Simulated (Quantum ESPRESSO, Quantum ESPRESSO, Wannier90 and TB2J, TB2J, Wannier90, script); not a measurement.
## TB2J couplings of Fe3Ge against self-consistent energies

Aim: exchange couplings of Fe3Ge from a Wannier model, and a test of them on the energies of other orders.

Main program and level: Quantum ESPRESSO, Wannier90 and TB2J; PBE, plane waves, collinear spins.

Report form: the programs' logs are mostly left out.

## Step 1: The structure

It takes space group Fm-3m (No. 225, cubic). The conventional cell has a = 5.751 Å, b = 5.751 Å, c = 5.751 Å, α = 90.00°, β = 90.00°, γ = 90.00°. Nearest to Fe lie 8 Fe at 2.49 Å. Nearest to Fe lie 4 Ge at 2.49 Å and 4 Fe at 2.49 Å. Nearest to Ge lie 8 Fe at 2.49 Å. Farther neighbours are not listed.

The cell is taken from the Materials Project. The cell comes from a database of computed structures and need not be a phase that has been made.

## Step 2: Collinear state

Isotropic couplings come from the two spin channels of a collinear state, so this run has no spin–orbit coupling. It also sets the energy scale for the windows.

Starting order: parallel moments.

scf.in

```
&control
  calculation = 'scf', prefix = 'w', outdir = './tmp', pseudo_dir = './pseudo'
/
&system
  ibrav = 0, nat = 4, ntyp = 2
  ecutwfc = 68
  occupations = 'smearing', smearing = 'fd', degauss = 0.003675
  nbnd = 51
  nspin = 2
  starting_magnetization(1) = 0.262
/
&electrons
  conv_thr = 1e-09, mixing_beta = 0.4, mixing_mode = 'plain', electron_maxstep = 100
/
CELL_PARAMETERS angstrom
 0.00000000 2.87558543 2.87558543
 2.87558543 0.00000000 2.87558543
 2.87558543 2.87558543 0.00000000
ATOMIC_SPECIES
 Fe 1.0 Fe.upf
 Ge 1.0 Ge.upf
ATOMIC_POSITIONS crystal
 Fe 0.50000000 0.50000000 0.50000000
 Fe 0.25000000 0.25000000 0.25000000
 Fe 0.75000000 0.75000000 0.75000000
 Ge 0.00000000 0.00000000 0.00000000
K_POINTS automatic
 5 5 5 0 0 0
```

Command:

```bash
> OMP_NUM_THREADS=1 mpirun -n 4 pw.x -nk 4 -in scf.in > scf.out
```

It took 27 s on 4 MPI ranks of Arm Neoverse V1, shared host.

Numbers from this step:

```
Fermi energy           : 18.67 eV
magnetization          : 6.32 μB
absolute magnetization : 6.81 μB
```

Spin moment in the sphere by atom:

```csv
atom,spin moment in the sphere (μB)
Fe1,2.58
Fe2,1.97
Fe3,1.97
Ge4,-0.06
```

The run ends ferromagnetic, in the typed pattern.

## Step 3: States on the Wannier mesh

This interface needs every point of a uniform mesh, without symmetry, and many empty states for the outer window.

nscf.in

```
&control
  calculation = 'nscf', prefix = 'w', outdir = './tmp', pseudo_dir = './pseudo', verbosity = 'low'
/
&system
  ibrav = 0, nat = 4, ntyp = 2
  ecutwfc = 68
  occupations = 'smearing', smearing = 'fd', degauss = 0.003675
  nbnd = 81
  nspin = 2
  starting_magnetization(1) = 0.262
  nosym = .true., noinv = .true.
/
&electrons
  conv_thr = 1e-09, mixing_beta = 0.4, mixing_mode = 'plain', electron_maxstep = 100, diago_full_acc = .true.
/
CELL_PARAMETERS angstrom
 0.00000000 2.87558543 2.87558543
 2.87558543 0.00000000 2.87558543
 2.87558543 2.87558543 0.00000000
ATOMIC_SPECIES
 Fe 1.0 Fe.upf
 Ge 1.0 Ge.upf
ATOMIC_POSITIONS crystal
 Fe 0.50000000 0.50000000 0.50000000
 Fe 0.25000000 0.25000000 0.25000000
 Fe 0.75000000 0.75000000 0.75000000
 Ge 0.00000000 0.00000000 0.00000000
K_POINTS crystal
64
 0.0000000000 0.0000000000 0.0000000000 0.01562500
 0.0000000000 0.0000000000 0.2500000000 0.01562500
 0.0000000000 0.0000000000 0.5000000000 0.01562500
 ... (the rest of the uniform mesh)
```

Command:

```bash
> OMP_NUM_THREADS=1 mpirun -n 4 pw.x -nk 4 -in nscf.in > nscf.out
```

Elapsed: 2.2 min, on 4 MPI ranks.

## Step 4: The interface to Wannier90, spin up

Overlaps and projections are written for Wannier90; the same call with spin_component = 'down' serves the other channel.

pw2wan.in

```
&inputpp
  outdir = './tmp', prefix = 'w', seedname = 'w_up'
  write_mmn = .true., write_amn = .true., spin_component = 'up'
/
```

Command:

```bash
> OMP_NUM_THREADS=1 mpirun -n 4 pw2wannier90.x -in pw2wan.in > pw2wannier90_up.out
```

Run time: 26 s. Hardware: 4 MPI ranks.

## Step 5: Wannier90, spin up

Wannier90 first disentangles the subspace, then fixes the gauge.

w_up.win

```
num_wann = 31
num_bands = 64
exclude_bands = 1-17
dis_win_max = 62.06
dis_froz_max = 20.67
dis_num_iter = 200
dis_conv_tol = 1e-7
dis_mix_ratio = 0.8
num_iter = 100
conv_tol = 1e-6
conv_window = 4
num_print_cycles = 50
guiding_centres = true
write_hr = true
write_xyz = true
begin projections
f=0.500000,0.500000,0.500000:s;p;d
f=0.250000,0.250000,0.250000:s;p;d
f=0.750000,0.750000,0.750000:s;p;d
f=0.000000,0.000000,0.000000:s;p
end projections
begin unit_cell_cart
ang
 0.00000000 2.87558543 2.87558543
 2.87558543 0.00000000 2.87558543
 2.87558543 2.87558543 0.00000000
end unit_cell_cart
begin atoms_frac
Fe 0.50000000 0.50000000 0.50000000
Fe 0.25000000 0.25000000 0.25000000
Fe 0.75000000 0.75000000 0.75000000
Ge 0.00000000 0.00000000 0.00000000
end atoms_frac
mp_grid = 4 4 4
begin kpoints
 0.0000000000 0.0000000000 0.0000000000
 0.0000000000 0.0000000000 0.2500000000
 0.0000000000 0.0000000000 0.5000000000
 ... (the rest of the uniform mesh)
end kpoints
```

Command:

```bash
> OMP_NUM_THREADS=1 mpirun -n 4 wannier90.x w_up > wannier90_up.out
```

Wannier90's subspace iteration was stopped at its cap, which is common practice; the check of the interpolation is the first test of the model.

Read from the output:

| Item | Value |
| --- | --- |
| gauge-invariant spread | 18.68 Å² |
| diagonal spread | 0.003469 Å² |
| off-diagonal spread | 4.997 Å² |
| total spread | 23.68 Å² |

Interpolated by postw90 (geninterp) along a path through the zone, the model misses the run's bands near the Fermi energy by 14 meV r.m.s. (71 meV at most).

## Step 6: Wannier90, spin down

w_dn.win is the same file as w_up.win; the overlaps are those of the other spin channel.

Command:

```bash
> OMP_NUM_THREADS=1 mpirun -n 4 wannier90.x w_dn > wannier90_dn.out
```

Wannier90's subspace iteration was stopped at its cap, which is common practice; the check of the interpolation is the first test of the model.

This step gave:

| Property | Result |
| --- | --- |
| gauge-invariant spread | 19.21 Å² |
| diagonal spread | 0.03004 Å² |
| off-diagonal spread | 8.317 Å² |
| total spread | 27.55 Å² |

Interpolated by postw90 (geninterp) along a path through the zone, the model misses the run's bands near the Fermi energy by 11 meV r.m.s. (43 meV at most).

## Step 7: Couplings by TB2J, mesh 7×7×7

TB2J builds Green's functions from the two spin models and rotates the on-site exchange splitting of each magnetic atom.

Command:

```bash
> OMP_NUM_THREADS=1 wann2J.py --posfile POSCAR --efermi 18.6664 --kmesh 7 7 7 --elements Fe --prefix_up w_up --prefix_down w_dn --emin -13.1 --nz 60 --rcut 8 --np 1 --output_path TB2J_results > tb2j.out
```

The first shells (meV; mean, least and largest); the sums below use all pairs:

```csv
pair,distance (Å),pairs,mean,least,largest
Fe-Fe,2.490,16,21.5,-5.53,35.8
Fe-Fe,2.876,12,7.15,-5.34,26.9
Fe-Fe,4.067,36,-0.548,-8.04,4.41
Fe-Fe,4.769,48,-0.170,-8.18,2.71
Fe-Fe,4.981,16,-1.08,-5.51,1.92
Fe-Fe,5.751,18,-0.455,-8.60,1.91
Fe-Fe,6.267,48,0.520,-0.444,1.35
Fe-Fe,6.430,48,-0.112,-0.819,0.944
```

## Step 8: Order with parallel moments +++

Each order is converged on its own, with no rigid moments, to test what the couplings predict.

order.in

```
&control
  calculation = 'scf', prefix = 'w', outdir = './tmp', pseudo_dir = './pseudo'
/
&system
  ibrav = 0, nat = 4, ntyp = 2
  ecutwfc = 68
  occupations = 'smearing', smearing = 'fd', degauss = 0.003675
  nspin = 2
  starting_magnetization(1) = 0.262
/
&electrons
  conv_thr = 1e-07, mixing_beta = 0.25, mixing_mode = 'local-TF', electron_maxstep = 100
/
CELL_PARAMETERS angstrom
 0.00000000 2.87558543 2.87558543
 2.87558543 0.00000000 2.87558543
 2.87558543 2.87558543 0.00000000
ATOMIC_SPECIES
 Fe 1.0 Fe.upf
 Ge 1.0 Ge.upf
ATOMIC_POSITIONS crystal
 Fe 0.50000000 0.50000000 0.50000000
 Fe 0.25000000 0.25000000 0.25000000
 Fe 0.75000000 0.75000000 0.75000000
 Ge 0.00000000 0.00000000 0.00000000
K_POINTS automatic
 9 9 9 0 0 0
```

Command:

```bash
> OMP_NUM_THREADS=1 mpirun -n 4 pw.x -nk 4 -in order.in > order.out
```

Run time: 66 s. Hardware: 4 MPI ranks.

The typed signs were kept, and the largest moment is 2.58 μB.

## Step 9: Order antiferro q=(0,1/2,1/2) +−+−+−

The next order is run with the same settings on a mesh of roughly like spacing.

order.in

```
&control
  calculation = 'scf', prefix = 'w', outdir = './tmp', pseudo_dir = './pseudo'
/
&system
  ibrav = 0, nat = 8, ntyp = 3
  ecutwfc = 68
  occupations = 'smearing', smearing = 'fd', degauss = 0.003675
  nspin = 2
  starting_magnetization(1) = 0.262
  starting_magnetization(2) = -0.262
/
&electrons
  conv_thr = 1e-07, mixing_beta = 0.25, mixing_mode = 'local-TF', electron_maxstep = 100
/
CELL_PARAMETERS angstrom
 0.00000000 2.87558543 2.87558543
 5.75117086 0.00000000 5.75117086
 5.75117086 2.87558543 2.87558543
ATOMIC_SPECIES
 Fe1 1.0 Fe.upf
 Fe2 1.0 Fe.upf
 Ge 1.0 Ge.upf
ATOMIC_POSITIONS crystal
 Fe1 0.50000000 0.00000000 0.50000000
 Fe2 0.50000000 0.50000000 0.50000000
 Fe1 0.25000000 0.00000000 0.25000000
 Fe2 0.25000000 0.50000000 0.25000000
 Fe1 0.75000000 0.00000000 0.75000000
 Fe2 0.75000000 0.50000000 0.75000000
 Ge 0.00000000 0.00000000 0.00000000
 Ge 0.00000000 0.50000000 0.00000000
K_POINTS automatic
 9 9 9 0 0 0
```

It took 33 min on 4 MPI ranks.

The typed signs were kept, and the largest moment is 2.57 μB.

## Step 10: Order antiferro q=(0,0,1/2) +−+−+−

This run holds the same structure in another cell (b 8.133 → 4.067 Å, c 7.044 → 8.133 Å, α 30.0 → 60.0°, β 54.7 → 60.0°).

order.in

```
&control
  calculation = 'scf', prefix = 'w', outdir = './tmp', pseudo_dir = './pseudo'
/
&system
  ibrav = 0, nat = 8, ntyp = 3
  ecutwfc = 68
  occupations = 'smearing', smearing = 'fd', degauss = 0.003675
  nspin = 2
  starting_magnetization(1) = 0.262
  starting_magnetization(2) = -0.262
/
&electrons
  conv_thr = 1e-07, mixing_beta = 0.25, mixing_mode = 'local-TF', electron_maxstep = 100
/
CELL_PARAMETERS angstrom
 0.00000000 2.87558543 2.87558543
 2.87558543 0.00000000 2.87558543
 5.75117086 5.75117086 0.00000000
ATOMIC_SPECIES
 Fe1 1.0 Fe.upf
 Fe2 1.0 Fe.upf
 Ge 1.0 Ge.upf
ATOMIC_POSITIONS crystal
 Fe1 0.50000000 0.50000000 0.25000000
 Fe2 0.50000000 0.50000000 0.75000000
 Fe1 0.25000000 0.25000000 0.12500000
 Fe2 0.25000000 0.25000000 0.62500000
 Fe1 0.75000000 0.75000000 0.37500000
 Fe2 0.75000000 0.75000000 0.87500000
 Ge 0.00000000 0.00000000 0.00000000
 Ge 0.00000000 0.00000000 0.50000000
K_POINTS automatic
 10 10 5 0 0 0
```

It took 9.2 min on 4 MPI ranks.

The typed signs were kept, and the largest moment is 2.60 μB.

## Step 11: The test

With E = −Σ J e·e over ordered pairs, the couplings give each order's energy by summing J times the product of the signs. Wavevectors q are fractions of the reciprocal vectors of the primitive cell. Both columns are counted from the first order, in meV a magnetic atom.

```csv
order,largest moment (μB),self-consistent,from the couplings
ferro +++,2.58,0.0,0.0
"antiferro q=(0,1/2,1/2) +−+−+−",2.57,156.7,156.7
"antiferro q=(0,0,1/2) +−+−+−",2.60,78.0,134.1
```

## Step 12: Outcome

```json
{"energy of antiferro q=(0,1/2,1/2) +−+−+− above the first order": "156.7 meV self-consistent, 156.7 meV from the couplings", "energy of antiferro q=(0,0,1/2) +−+−+− above the first order": "78.0 meV self-consistent, 134.1 meV from the couplings"}
```

**Reading.** For antiferro q=(0,1/2,1/2) +−+−+− the couplings predict 156.7 meV and the self-consistent runs give 156.7 meV, a ratio of 1.00. For antiferro q=(0,0,1/2) +−+−+− the couplings predict 134.1 meV and the self-consistent runs give 78.0 meV, a ratio of 1.72. Of the orders run, ferro +++ lies lowest. The couplings were taken on one mesh alone. Bonds that symmetry makes equal differ by up to 115 % of the largest coupling, so the Wannier model or TB2J's handling of it breaks the symmetry, and the couplings are unreliable; the predicted energies can change with the choice among symmetry-equal directions of an order. The couplings reach to 7.5 Å, describe small rotations about one state, and rest on the on-site splitting alone; TB2J also has known faults with misplaced Wannier centres. Other orders than these were not tried. The cell comes from a database of computed structures and need not be a phase that has been made.

[Logs and program files are shortened in this print: banners, set-up blocks, solver, clock and traceback lines can be left out without a mark of their own.]

[Logs are printed without paths, hosts, clocks, repeated set-up lines and the standing remarks that a program may print on its own settings, such as how far it seeks lower states.]

[Hosts, paths, dates, database ids (printed as entryN), source tags and the programs' standing remarks are cut or masked in the printed files.]

[Where a cell is said to come from a database of computed structures, the database is the Materials Project.]

[Lattice constants of own cells that a recipe calls measured were typed without a cited source.]

[This study's Quantum ESPRESSO runs used version 7.5.]
